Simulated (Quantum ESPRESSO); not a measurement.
# Fixed-spin-moment curve of MnPt, part 2 of 2

Wanted: E(M) for MnPt from a parallel start.

Quantum ESPRESSO 7.5; PBE; plane waves with GBRV 1.5 PBE potentials, no spin-orbit coupling.

So far, absolute magnetization (μB): step 2 (No moment imposed) 4.34.

**4. Moment fixed at 0.716 μB**

Contents of pw.py:

```python
from ase import Atoms
from ase.calculators.espresso import Espresso, EspressoProfile

atoms = Atoms(['Mn', 'Pt'],
    cell=[[2.83, 0.0, 0.0],
         [0.0, 2.83, 0.0],
         [0.0, 0.0, 3.66]],
    scaled_positions=[[0.0, 0.0, 0.0],
         [0.5, 0.5, 0.5]],
    pbc=True,
    magmoms=[0.716, 0.0])
input_data = {
    'control': {'calculation': 'scf', 'prefix': 'pwscf', 'outdir': './tmp', 'disk_io': 'nowf', 'tprnfor': True, 'tstress': True},
    'system': {'ecutwfc': 40.0, 'ecutrho': 280.0, 'nbnd': 26, 'occupations': 'smearing', 'smearing': 'fd', 'degauss': 0.00367493, 'nspin': 2, 'tot_magnetization': 0.716},
    'electrons': {'conv_thr': 4e-09, 'electron_maxstep': 150, 'mixing_beta': 0.3},
}
atoms.calc = Espresso(
    profile=EspressoProfile(command='mpirun -n 2 pw.x -nk 2', pseudo_dir='pseudo'),
    pseudopotentials={'Mn': 'mn_pbe_v1.5.uspp.F.UPF', 'Pt': 'pt_pbe_v1.4.uspp.F.UPF'},
    input_data=input_data,
    kpts=(10, 10, 10),
    koffset=(0, 0, 0))
energy = atoms.get_potential_energy(force_consistent=True)
print(f'free energy: {energy:.6f} eV')
print('site moments (muB):', atoms.get_magnetic_moments().round(3))
```

The run is started by

```bash
$ OMP_NUM_THREADS=1 python3 pw.py > pw.log
```

The program printed:

```text
     [... lines left out ...]
free energy: -5740.082529 eV
site moments (muB): [ 0.89  -0.163]
--- espresso.pwo ---
Program PWSCF v.7.5 starts
     [... lines left out ...]
     number of atoms/cell      =            2
     [... lines left out ...]
     number of electrons       =        31.00 (up:  15.86, down:  15.14)
     number of Kohn-Sham states=           26
     kinetic-energy cutoff     =      40.0000  Ry
     charge density cutoff     =     280.0000  Ry
     scf convergence threshold =      4.0E-09
     [... lines left out ...]
     16 Sym. Ops., with inversion, found
     [... lines left out ...]
     number of k points=   126  Fermi-Dirac smearing, width (Ry)=  0.0037
     [... lines left out ...]
     iteration # 18     ecut=    40.00 Ry     beta= 0.30
     [... lines left out ...]
     Magnetic moment per site  (integrated on atomic sphere of radius R)
     atom   1 (R=0.395)  charge= 13.6480  magn=  0.8896
     atom   2 (R=0.395)  charge= 13.8161  magn= -0.1627
     [... lines left out ...]
     the spin up/dw Fermi energies are    18.6028   19.0588 ev
!    total energy              =    -421.88832128 Ry
     estimated scf accuracy    <          1.3E-09 Ry
     smearing contrib. (-TS)   =      -0.00238871 Ry
     [... lines left out ...]
     total magnetization       =     0.72 Bohr mag/cell
     absolute magnetization    =     1.12 Bohr mag/cell
     convergence has been achieved in  18 iterations
     [... lines left out ...]
     Total force =     0.000000     Total SCF correction =     0.000000
     [... lines left out ...]
          total   stress  (Ry/bohr**3)                   (kbar)     P=     -188.64
     [... lines left out ...]
```

Wall time 64 s (2 MPI ranks of Arm Neoverse V2, shared host); peak memory 0.33 GiB.

Spin moment in the atom's sphere by atom:

```csv
atom,spin moment in the atom's sphere (μB)
Mn1,0.890
Pt2,-0.163
```

This step gave:

```
magnetization                                 : 0.716 μB
absolute magnetization                        : 1.123 μB
half the difference of the two Fermi energies : -228 meV
```

**5. Moment fixed at 1.432 μB**

pw.py, as its differences from that of step 4:

```diff
@@ -10,6 +10,6 @@
     pbc=True,
-    magmoms=[0.716, 0.0])
+    magmoms=[1.432, 0.0])
 input_data = {
     'control': {'calculation': 'scf', 'prefix': 'pwscf', 'outdir': './tmp', 'disk_io': 'nowf', 'tprnfor': True, 'tstress': True},
-    'system': {'ecutwfc': 40.0, 'ecutrho': 280.0, 'nbnd': 26, 'occupations': 'smearing', 'smearing': 'fd', 'degauss': 0.00367493, 'nspin': 2, 'tot_magnetization': 0.716},
+    'system': {'ecutwfc': 40.0, 'ecutrho': 280.0, 'nbnd': 26, 'occupations': 'smearing', 'smearing': 'fd', 'degauss': 0.00367493, 'nspin': 2, 'tot_magnetization': 1.432},
     'electrons': {'conv_thr': 4e-09, 'electron_maxstep': 150, 'mixing_beta': 0.3},
```

The run is started by

```bash
$ OMP_NUM_THREADS=1 python3 pw.py > pw.log
```

The program printed:

```text
     [... lines left out ...]
free energy: -5740.259893 eV
site moments (muB): [ 1.544 -0.092]
--- espresso.pwo ---
Program PWSCF v.7.5 starts
     [... lines left out ...]
     number of atoms/cell      =            2
     [... lines left out ...]
     number of electrons       =        31.00 (up:  16.22, down:  14.78)
     number of Kohn-Sham states=           26
     kinetic-energy cutoff     =      40.0000  Ry
     charge density cutoff     =     280.0000  Ry
     scf convergence threshold =      4.0E-09
     [... lines left out ...]
     16 Sym. Ops., with inversion, found
     [... lines left out ...]
     number of k points=   126  Fermi-Dirac smearing, width (Ry)=  0.0037
     [... lines left out ...]
     iteration # 15     ecut=    40.00 Ry     beta= 0.30
     [... lines left out ...]
     Magnetic moment per site  (integrated on atomic sphere of radius R)
     atom   1 (R=0.395)  charge= 13.6435  magn=  1.5436
     atom   2 (R=0.395)  charge= 13.8227  magn= -0.0919
     [... lines left out ...]
     the spin up/dw Fermi energies are    18.5801   19.0827 ev
!    total energy              =    -421.90135730 Ry
     estimated scf accuracy    <          6.9E-10 Ry
     smearing contrib. (-TS)   =      -0.00193729 Ry
     [... lines left out ...]
     total magnetization       =     1.43 Bohr mag/cell
     absolute magnetization    =     1.74 Bohr mag/cell
     convergence has been achieved in  15 iterations
     [... lines left out ...]
     Total force =     0.000000     Total SCF correction =     0.000000
     [... lines left out ...]
          total   stress  (Ry/bohr**3)                   (kbar)     P=     -170.40
     [... lines left out ...]
```

Elapsed: 53 s, on 2 MPI ranks; peak memory 0.33 GiB.

Numbers from this step:

* magnetization: 1.432 μB
* absolute magnetization: 1.74 μB
* half the difference of the two Fermi energies: -251.3 meV
* largest moment: 1.544 μB

**6. All moments**

The runs not shown differ in the target, the start and the number of states alone. The point at 4.24 μB is the free run, entered with slope zero.

Table of energy over the lowest by total spin moment:

| total spin moment (μB a cell) | energy over the lowest (meV a cell) |
| --- | --- |
| 0.00 | 976 |
| 0.72 | 867 |
| 1.43 | 690 |
| 2.15 | 512 |
| 2.86 | 319 |
| 3.58 | 108 |
| 4.24 | 0 |
| 4.29 | 1.41 |
| 5.01 | 344 |
| 5.73 | 1294 |

The dE/dM by total spin moment:

```
total spin moment (μB a cell)  dE/dM (meV/μB)
                         0.00           0.147
                         0.72            -228
                         1.43            -251
                         2.15            -251
                         2.86            -297
                         3.58            -257
                         4.24               0
                         4.29            55.4
                         5.01             912
                         5.73            1729
```

The largest site moment by total spin moment:

```csv
total spin moment (μB a cell),largest site moment (μB)
0.00,7.4e-5
0.72,0.890
1.43,1.54
2.15,2.14
2.86,2.80
3.58,3.35
4.24,3.77
4.29,3.80
5.01,4.13
5.73,4.33
```

**7. Outcome**

| Item | Value |
| --- | --- |
| moment of the free run | 4.24 μB a cell |
| energy at zero total moment | 976 meV a cell over the lowest |
| ΔE/ΔM² from the lowest point to 5.01 and to 3.58 μB | 581 and 246 meV/μB² |

In words: At zero total moment the site moments vanish, so the 976 meV a cell is the energy of forming them. The points show one minimum alone. The cell holds one seeded atom, so opposed orders, which may lie lower, cannot form in it.

[Logs and program files are shortened in this print: banners, set-up blocks, solver, clock and traceback lines can be left out without a mark of their own.]

[Logs are printed without paths, hosts, clocks, repeated set-up lines and the standing remarks that a program may print on its own settings, such as how far it seeks lower states.]

[Hosts, paths, dates, database ids (printed as entryN), source tags and the programs' standing remarks are cut or masked in the printed files.]

[Where a cell is said to come from a database of computed structures, the database is the Materials Project.]
